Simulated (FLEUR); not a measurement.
**Collinear magnetic orders of Mn2Sb with FLEUR**

Wanted: the moments of Mn2Sb and the energy of each order that was tried.

Main program and level: FLEUR MaX-R8.1; PBEsol; all-electron FLAPW, Dirac cores, scalar-relativistic bands.

## (1) Starting point

Symmetry: P4/nmm, No. 129, tetragonal system. Conventional cell: a = 4.078 Å, b = 4.078 Å, c = 6.557 Å, α = 90.00°, β = 90.00°, γ = 90.00°. Nearest to Mn lie 4 Sb at 2.74 Å and 8 Mn at 2.79 to 2.88 Å. Nearest to Mn lie 4 Mn at 2.79 Å and 5 Sb at 2.83 to 2.88 Å. Nearest to Sb lie 9 Mn at 2.74 to 2.88 Å. Farther neighbours are not listed.

As a file:

```xyz
6
Lattice="4.0780 0.0000 0.0000 0.0000 4.0780 0.0000 0.0000 0.0000 6.5570" Properties=species:S:1:pos:R:3 pbc="T T T"
Mn    0.0000    0.0000    0.0000
Mn    2.0390    2.0390    0.0000
Mn    2.0390    0.0000    1.8996
Mn    0.0000    2.0390    4.6574
Sb    2.0390    0.0000    4.7256
Sb    0.0000    2.0390    1.8314
```

## (2) Order 1, typed as ferro ++++

The parallel start is the test of whether parallel moments hold.

inpgen writes inp.xml from crystal.txt; cutoffs, mixing, functional, smearing and local orbitals are then set in the file. The k list default-1 (kpts.xml, not shown) is a Γ-centred 8×8×4 mesh; where the ranks do not divide the number of points, some are split in two of half the weight.

File inp.xml:

```
<?xml version="1.0" encoding="UTF-8" standalone="no"?>
<fleurInput fleurInputVersion="0.39">
   <comment>
      Mn2Sb
   </comment>
   <calculationSetup>
      <cutoffs Kmax="3.6" Gmax="10.8" GmaxXC="10.8" numbands="0"/>
      <scfLoop itmax="90" minDistance="0.00002" maxIterBroyd="15" imix="Anderson" alpha="0.05" precondParam="0.0" spinf="2.0" sdNocoIR="T"/>
      <coreElectrons ctail="T" frcor="F" kcrel="0" coretail_lmax="0"/>
      <xcFunctional name="PBEs" relativisticCorrections="F"/>
      <magnetism jspins="2"/>
      <soc l_soc="F" theta="0.0" phi="0.0" spav="F"/>
      <expertModes spex="0" secvar="F"/>
      <geometryOptimization l_f="F" forcealpha="1.0" forcemix="BFGS" epsdisp="0.00001" epsforce="0.00001"/>
      <ldaU l_linMix="F" mixParam="0.05" spinf="1.0"/>
   </calculationSetup>
   <cell>
      <bzIntegration valenceElectrons="90.0" mode="hist" fermiSmearingEnergy="0.00110248">
         <kPointListSelection listName="default-1"/>
         <xi:include xmlns:xi="http://www.w3.org/2001/XInclude" href="kpts.xml"> </xi:include>
      </bzIntegration>
      <xi:include xmlns:xi="http://www.w3.org/2001/XInclude" href="sym.xml"> </xi:include>
      <bulkLattice scale="1.0">
         <bravaisMatrix>
            <row-1>    7.7063031361187999     0.0000000000000000     0.0000000000000000</row-1>
            <row-2>    0.0000000000000000     7.7063031361187999     0.0000000000000000</row-2>
            <row-3>    0.0000000000000000     0.0000000000000000    12.3909341990021993</row-3>
         </bravaisMatrix>
      </bulkLattice>
   </cell>
   <atomSpecies>
      <species name="Manganese 3.500" element="Mn" atomicNumber="25">
         <mtSphere radius="2.52" gridPoints="833" logIncrement="0.015"/>
         <atomicCutoffs lmax="10" lnonsphr="8"/>
         <electronConfig flipSpins="F">
            <coreConfig>(1s1/2) (2s1/2) (2p1/2) (2p3/2)</coreConfig>
            <valenceConfig>(3s1/2) (3p1/2) (3p3/2) (4s1/2) (3d3/2) (3d5/2)</valenceConfig>
            <stateOccupation state="(3d3/2)" spinUp="1.25" spinDown="0.75"/>
            <stateOccupation state="(3d5/2)" spinUp="3.0" spinDown="0.0"/>
         </electronConfig>
         <energyParameters s="4" p="4" d="3" f="4"/>
         <lo type="SCLO" l="0" n="3" eDeriv="0"/>
         <lo type="SCLO" l="1" n="3" eDeriv="0"/>
      </species>
      <species name="Antimony (Sb)" element="Sb" atomicNumber="51">
         <mtSphere radius="2.52" gridPoints="833" logIncrement="0.016"/>
         <atomicCutoffs lmax="10" lnonsphr="8"/>
         <electronConfig flipSpins="F">
            <coreConfig>(1s1/2) (2s1/2) (2p1/2) (2p3/2) (3s1/2) (3p1/2) (3p3/2) (4s1/2) (3d3/2) (3d5/2) (4p1/2) (4p3/2)</coreConfig>
            <valenceConfig>(5s1/2) (4d3/2) (4d5/2) (5p1/2) (5p3/2)</valenceConfig>
            <stateOccupation state="(5p1/2)" spinUp="0.500000" spinDown="0.500000"/>
            <stateOccupation state="(5p3/2)" spinUp="1.000000" spinDown="1.000000"/>
         </electronConfig>
         <energyParameters s="5" p="5" d="5" f="4"/>
         <lo type="SCLO" l="2" n="4" eDeriv="0"/>
      </species>
   </atomSpecies>
   <atomGroups>
      <atomGroup species="Manganese 3.500">
         <relPos label="                   1">-1.000/4.000 -1.000/4.000 .0000000000</relPos>
         <relPos label="                   2">1.000/4.000 1.000/4.000 .0000000000</relPos>
         <force calculate="T" relaxXYZ="TTT"/>
      </atomGroup>
      <atomGroup species="Manganese 3.500">
         <relPos label="                   3">1.000/4.000 -1.000/4.000 .2897000000</relPos>
         <relPos label="                   4">-1.000/4.000 1.000/4.000 -.2897000000</relPos>
         <force calculate="T" relaxXYZ="TTT"/>
      </atomGroup>
      <atomGroup species="Antimony (Sb)">
         <relPos label="                   5">1.000/4.000 -1.000/4.000 -.2793000000</relPos>
         <relPos label="                   6">-1.000/4.000 1.000/4.000 .2793000000</relPos>
         <force calculate="T" relaxXYZ="TTT"/>
      </atomGroup>
   </atomGroups>
   <output dos="F" band="F" slice="F">
      <bandDOS minEnergy="-.5*Htr" maxEnergy="0.5*Htr" sigma="0.015" storeEVData="T"/>
      <plotting iplot="0" polar="F">
         <plot TwoD="T" vec1="  1.0  0.0  0.0" vec2="  0.0  1.0  0.0" vec3="  0.0  0.0  1.0" zero="  0.0  0.0  0.0" file="plot"/>
      </plotting>
      <moessbauerParams electricFieldGradient="F" isomerShift="F" coreHyperfine="F" valenceHyperfine="F"/>
   </output>
</fleurInput>
```

File crystal.txt:

```
Mn2Sb
&input film=F cartesian=F /
4.07800000000  0.00000000000  0.00000000000
0.00000000000  4.07800000000  0.00000000000
0.00000000000  0.00000000000  6.55700000000
1.8897261246
1.0 1.0 1.0

6
25 0.00000000000  0.00000000000  0.00000000000 : 3.500
25 0.50000000000  0.50000000000  0.00000000000 : 3.500
25 0.50000000000  0.00000000000  0.28970000000 : 3.500
25 0.00000000000  0.50000000000  0.71030000000 : 3.500
51 0.50000000000  0.00000000000  0.72070000000
51 0.00000000000  0.50000000000  0.27930000000

&kpt div1=8 div2=8 div3=4 gamma=T /
```

On the command line:

```sh
$ OMP_NUM_THREADS=1 inpgen -f crystal.txt > inpgen.log  # inp.xml is then edited as shown
$ OMP_NUM_THREADS=1 mpirun -n 4 fleur_MPI > fleur.log
```

The log of the run:

```text
Welcome to FLEUR        (www.flapw.de)
      MaX-Release 8.1          (www.max-centre.eu)

 ========== k-point set info ==========
 Selected k-point list: default-1
 k-point list type: mesh
 0 x 0 x 0
 Number of k points: 48

 ------------Calculation Setup---------------------------
 Number of MPI-tasks      :            4
 Number of PE/node        :            4
 Number of OMP-threads    :            1
 k-points in parallel     :            4
 pe's per k-point         :            1
 No of k-point loops      :           12
 Eigenvalue solver        :       lapack
 Number of basis functions:          650
 Approximate size of matrices (H+S) per k-point:         0.006 GB
 --------------------------------------------------------
 Iteration:     1   Distance:      14.53592731 me/bohr^3
 Iteration:     2   Distance:       7.16945513 me/bohr^3
 Iteration:     3   Distance:       6.41646253 me/bohr^3
 Iteration:     4   Distance:       4.28710568 me/bohr^3
 Iteration:     5   Distance:       3.71496227 me/bohr^3
 Iteration:     6   Distance:       2.17740927 me/bohr^3
 Iteration:     7   Distance:       1.60619417 me/bohr^3
 Iteration:     8   Distance:       1.42445179 me/bohr^3
 Iteration:     9   Distance:       0.62124439 me/bohr^3
 Iteration:    10   Distance:       0.51814487 me/bohr^3
[... 14 iterations left out ...]
 Iteration:    25   Distance:       0.00115509 me/bohr^3
 Iteration:    26   Distance:       0.00105626 me/bohr^3
 Iteration:    27   Distance:       0.00049065 me/bohr^3
 Iteration:    28   Distance:       0.00009808 me/bohr^3
 Iteration:    29   Distance:       0.00008938 me/bohr^3
 Iteration:    30   Distance:       0.00008676 me/bohr^3
 Iteration:    31   Distance:       0.00007623 me/bohr^3
 Iteration:    32   Distance:       0.00005525 me/bohr^3
 Iteration:    33   Distance:       0.00004683 me/bohr^3
 Iteration:    34   Distance:       0.00001936 me/bohr^3

 ********************************************************************
 Run finished successfully
 Stop message:
   all done
 ********************************************************************

--- out.xml (last complete iteration) ---
<iteration numberForCurrentRun="   34" overallNumber="   34">
         [... left out ...]
         <bandgap value="0.0000000000" units="eV"/>
         <sumValenceSingleParticleEnergies value="-63.1119529614" units="Htr"/>
         <FermiEnergy value="0.3090254140" units="Htr"/>
         <valenceDensity>
            <mtCharges spin="1">
               <mtCharge atomType="1" total="8.5017386" s="1.1917990" p="3.2157069" d="4.0761182" f="0.0142631"/>
               <mtCharge atomType="2" total="8.8056156" s="1.2041981" p="3.1769567" d="4.4113201" f="0.0105804"/>
               <mtCharge atomType="3" total="6.3958793" s="0.6276953" p="0.7247139" d="5.0224659" f="0.0169739"/>
            </mtCharges>
            <mtCharges spin="2">
               <mtCharge atomType="1" total="5.6698787" s="1.1843158" p="3.2169267" d="1.2561753" f="0.0105512"/>
               <mtCharge atomType="2" total="5.1448101" s="1.1756196" p="3.1547300" d="0.8044979" f="0.0083637"/>
               <mtCharge atomType="3" total="6.5028870" s="0.6230113" p="0.8579922" d="5.0111231" f="0.0093801"/>
            </mtCharges>
            <spinDependentCharge spin="1" total="51.4576217" interstitial="4.0511546" mtSpheres="47.4064671"/>
            <spinDependentCharge spin="2" total="38.5423783" interstitial="3.9072266" mtSpheres="34.6351517"/>
            <totalCharge value="90.0000000000"/>
         </valenceDensity>
         [... left out ...]
         <allElectronCharges>
            <spinDependentCharge spin="1" total="107.4576217" interstitial="4.0523212" mtSpheres="103.4053004"/>
            <spinDependentCharge spin="2" total="94.5423783" interstitial="3.9084026" mtSpheres="90.6339756"/>
            <totalCharge value="201.9999999754"/>
         </allElectronCharges>
         <magneticMomentsInMTSpheres units="muBohr">
            <globalMagMoment atomType="1" vec="0.00000   0.00000   2.83186"/>
            <localMagMoment atomType="1" vec="0.00000   0.00000   2.83186"/>
            <globalMagMoment atomType="2" vec="0.00000   0.00000   3.66081"/>
            <localMagMoment atomType="2" vec="0.00000   0.00000   3.66081"/>
            <globalMagMoment atomType="3" vec="0.00000   0.00000  -0.10700"/>
            <localMagMoment atomType="3" vec="0.00000   0.00000  -0.10700"/>
         </magneticMomentsInMTSpheres>
         <moessbauerParams unitsHFF="kG" unitsIS="e/bohr^3" unitsEFG="Htr/bohr^2">
         </moessbauerParams>
         <totalEnergy value="   -17591.8209685414" units="Htr">
            <sumOfEigenvalues value="   -10529.2871559738">
               <coreElectrons value="-10466.1752030124"/>
               <valenceElectrons value="-63.1119529614"/>
            </sumOfEigenvalues>
            <densityCoulombPotentialIntegral value="-28183.4499306437"/>
            <densityEffectivePotentialIntegral value="-28893.2647171562"/>
            <chargeDenXCDenIntegral value="-540.6949521880"/>
            <FockExchangeEnergyValence value="0.0000000000"/>
            <FockExchangeEnergyCore value="0.0000000000"/>
            <atomTypeDependentContributions atomType="1">
               <electronNucleiInteractionDifferentMTs value="2763.7698019476"/>
               <MadelungTerm value="-15.8522237235"/>
            </atomTypeDependentContributions>
            <atomTypeDependentContributions atomType="2">
               <electronNucleiInteractionDifferentMTs value="2761.5015610477"/>
               <MadelungTerm value="-17.9638932299"/>
            </atomTypeDependentContributions>
            <atomTypeDependentContributions atomType="3">
               <electronNucleiInteractionDifferentMTs value="15710.0369572493"/>
               <MadelungTerm value="-54.2541750159"/>
            </atomTypeDependentContributions>
            <tkbTimesEntropy value="0.0008325851"/>
            <freeEnergy value="-17591.8218011265"/>
            <extrapolationTo0K value="-17591.8213848339"/>
         </totalEnergy>
         <densityConvergence units="me/bohr^3">
            <chargeDensity spin="1" distance="0.0000109483"/>
            <chargeDensity spin="2" distance="0.0000131548"/>
            <overallChargeDensity distance="0.0000145266"/>
            <spinDensity distance="0.0000193599"/>
         </densityConvergence>
      </iteration>
```

The job ended after 2.7 min (4 MPI ranks of Arm Neoverse V2, shared host; peak memory 0.37 GiB; 11 min of CPU time).

Spin moment in the muffin-tin sphere by atom:

| atom | spin moment in the muffin-tin sphere (μB) |
| --- | --- |
| Mn1 | 2.83 |
| Mn2 | 2.83 |
| Mn3 | 3.66 |
| Mn4 | 3.66 |
| Sb5 | -0.11 |
| Sb6 | -0.11 |

This step gave:

```yaml
free_energy: -478697.8578 eV
program_s_band_gap_on_this_mesh_in_a_metal_only_a_level_spacing: 0 eV
magnetization: 12.92 μB
final_state: ferromagnetic, with opposed induced moments
```

After 34 cycles the largest moment stands at 3.66 μB.

## (3) Start 2: antiferro ++--

Reversing part of the moments tests the sign of the couplings between them.

inp.xml, as its differences from that of step 2:

```diff
@@ -44,2 +44,15 @@
       </species>
+      <species name="Manganese -3.500" element="Mn" atomicNumber="25">
+         <mtSphere radius="2.52" gridPoints="833" logIncrement="0.015"/>
+         <atomicCutoffs lmax="10" lnonsphr="8"/>
+         <electronConfig flipSpins="F">
+            <coreConfig>(1s1/2) (2s1/2) (2p1/2) (2p3/2)</coreConfig>
+            <valenceConfig>(3s1/2) (3p1/2) (3p3/2) (4s1/2) (3d3/2) (3d5/2)</valenceConfig>
+            <stateOccupation state="(3d3/2)" spinUp="0.75" spinDown="1.25"/>
+            <stateOccupation state="(3d5/2)" spinUp="0.0" spinDown="3.0"/>
+         </electronConfig>
+         <energyParameters s="4" p="4" d="3" f="4"/>
+         <lo type="SCLO" l="0" n="3" eDeriv="0"/>
+         <lo type="SCLO" l="1" n="3" eDeriv="0"/>
+      </species>
       <species name="Antimony (Sb)" element="Sb" atomicNumber="51">
@@ -63,3 +76,3 @@
       </atomGroup>
-      <atomGroup species="Manganese 3.500">
+      <atomGroup species="Manganese -3.500">
          <relPos label="                   3">1.000/4.000 -1.000/4.000 .2897000000</relPos>
```

crystal.txt, as its differences from that of step 2:

```diff
@@ -11,4 +11,4 @@
 25 0.50000000000  0.50000000000  0.00000000000 : 3.500
-25 0.50000000000  0.00000000000  0.28970000000 : 3.500
-25 0.00000000000  0.50000000000  0.71030000000 : 3.500
+25 0.50000000000  0.00000000000  0.28970000000 : -3.500
+25 0.00000000000  0.50000000000  0.71030000000 : -3.500
 51 0.50000000000  0.00000000000  0.72070000000
```

The log of the run:

```text
[banner, memory and clock lines left out]
Welcome to FLEUR        (www.flapw.de)
      MaX-Release 8.1          (www.max-centre.eu)

 ========== k-point set info ==========
 Selected k-point list: default-1
 k-point list type: mesh
 0 x 0 x 0
 Number of k points: 48

 ------------Calculation Setup---------------------------
 Number of PE/node        :            4
 Number of OMP-threads    :            1
 k-points in parallel     :            4
 pe's per k-point         :            1
 No of k-point loops      :           12
 Eigenvalue solver        :       lapack
 Number of basis functions:          650
 Approximate size of matrices (H+S) per k-point:         0.006 GB
 Iteration:     1   Distance:      14.48839817 me/bohr^3
 Iteration:     2   Distance:       7.62230236 me/bohr^3
 Iteration:     3   Distance:       6.92584414 me/bohr^3
 Iteration:     4   Distance:       5.35963279 me/bohr^3
 Iteration:     5   Distance:       4.67487255 me/bohr^3
 Iteration:     6   Distance:       2.93605553 me/bohr^3
 Iteration:     7   Distance:       2.01115458 me/bohr^3
 Iteration:     8   Distance:       1.41696437 me/bohr^3
 Iteration:     9   Distance:       0.87060237 me/bohr^3
 Iteration:    10   Distance:       0.69999703 me/bohr^3
[... 14 iterations left out ...]
 Iteration:    25   Distance:       0.00105897 me/bohr^3
 Iteration:    26   Distance:       0.00158737 me/bohr^3
 Iteration:    27   Distance:       0.00057008 me/bohr^3
 Iteration:    28   Distance:       0.00023683 me/bohr^3
 Iteration:    29   Distance:       0.00007672 me/bohr^3
 Iteration:    30   Distance:       0.00007838 me/bohr^3
 Iteration:    31   Distance:       0.00007828 me/bohr^3
 Iteration:    32   Distance:       0.00003666 me/bohr^3
 Iteration:    33   Distance:       0.00002482 me/bohr^3
 Iteration:    34   Distance:       0.00001336 me/bohr^3

 ********************************************************************
 Run finished successfully
 Stop message:
   all done
 ********************************************************************

--- out.xml (last complete iteration) ---
<iteration numberForCurrentRun="   34" overallNumber="   34">
         [... left out ...]
         <bandgap value="0.0057803857" units="eV"/>
         <sumValenceSingleParticleEnergies value="-63.3509282282" units="Htr"/>
         <FermiEnergy value="0.3088904524" units="Htr"/>
         <valenceDensity>
            <mtCharges spin="1">
               <mtCharge atomType="1" total="8.4808743" s="1.2005975" p="3.2283257" d="4.0376816" f="0.0116381"/>
               <mtCharge atomType="2" total="5.0704310" s="1.1489942" p="3.1470556" d="0.7611441" f="0.0106307"/>
               <mtCharge atomType="3" total="6.4546660" s="0.6169565" p="0.8102982" d="5.0121758" f="0.0124298"/>
            </mtCharges>
            <mtCharges spin="2">
               <mtCharge atomType="1" total="5.6868600" s="1.1756845" p="3.2071868" d="1.2871395" f="0.0134663"/>
               <mtCharge atomType="2" total="8.8492229" s="1.2247217" p="3.1964023" d="4.4172802" f="0.0091343"/>
               <mtCharge atomType="3" total="6.4696421" s="0.6268134" p="0.8108047" d="5.0168188" f="0.0125105"/>
            </mtCharges>
            <spinDependentCharge spin="1" total="43.9258109" interstitial="3.9138681" mtSpheres="40.0119428"/>
            <spinDependentCharge spin="2" total="46.0741891" interstitial="4.0627390" mtSpheres="42.0114501"/>
            <totalCharge value="90.0000000000"/>
         </valenceDensity>
         [... left out ...]
         <magneticMomentsInMTSpheres units="muBohr">
            <globalMagMoment atomType="1" vec="0.00000   0.00000   2.79401"/>
            <localMagMoment atomType="1" vec="0.00000   0.00000   2.79401"/>
            <globalMagMoment atomType="2" vec="0.00000   0.00000  -3.77879"/>
            <localMagMoment atomType="2" vec="0.00000   0.00000  -3.77879"/>
            <globalMagMoment atomType="3" vec="0.00000   0.00000  -0.01498"/>
            <localMagMoment atomType="3" vec="0.00000   0.00000  -0.01498"/>
         </magneticMomentsInMTSpheres>
         [... left out ...]
         <totalEnergy value="   -17591.8365174029" units="Htr">
            <sumOfEigenvalues value="   -10529.3916664707">
               <coreElectrons value="-10466.0407382425"/>
               <valenceElectrons value="-63.3509282282"/>
            </sumOfEigenvalues>
            <densityCoulombPotentialIntegral value="-28183.5546373558"/>
            <densityEffectivePotentialIntegral value="-28893.3520940295"/>
            <chargeDenXCDenIntegral value="-540.6820422502"/>
            <FockExchangeEnergyValence value="0.0000000000"/>
            <FockExchangeEnergyCore value="0.0000000000"/>
         [... left out ...]
            <tkbTimesEntropy value="0.0005635926"/>
            <freeEnergy value="-17591.8370809955"/>
            <extrapolationTo0K value="-17591.8367991992"/>
         </totalEnergy>
         <densityConvergence units="me/bohr^3">
            <chargeDensity spin="1" distance="0.0000076829"/>
            <chargeDensity spin="2" distance="0.0000079397"/>
            <overallChargeDensity distance="0.0000080974"/>
            <spinDensity distance="0.0000133627"/>
         </densityConvergence>
      </iteration>
```

Elapsed: 2.7 min, on 4 MPI ranks; peak memory 0.38 GiB; 11 min of CPU time.

Spin moment in the muffin-tin sphere by atom:

| atom | spin moment in the muffin-tin sphere (μB) |
| --- | --- |
| Mn1 | 2.79 |
| Mn2 | 2.79 |
| Mn3 | -3.78 |
| Mn4 | -3.78 |
| Sb5 | -0.01 |
| Sb6 | -0.01 |

This step gave:

```
free energy                                                       : -478698.2736 eV
program's band gap on this mesh (in a metal only a level spacing) : 0.005780 eV
magnetization                                                     : -2.148 μB
final state                                                       : ferrimagnetic
```

It lies 104 meV a seeded atom under the first start, and its largest moment is 3.78 μB against 3.66 μB.

(Part 1 of 2 ends here.)

[Logs and program files are shortened in this print: banners, set-up blocks, solver, clock and traceback lines can be left out without a mark of their own.]

[Logs are printed without paths, hosts, clocks, repeated set-up lines and the standing remarks that a program may print on its own settings, such as how far it seeks lower states.]

[Hosts, paths, dates, database ids (printed as entryN), source tags and the programs' standing remarks are cut or masked in the printed files.]

[Where a cell is said to come from a database of computed structures, the database is the Materials Project.]
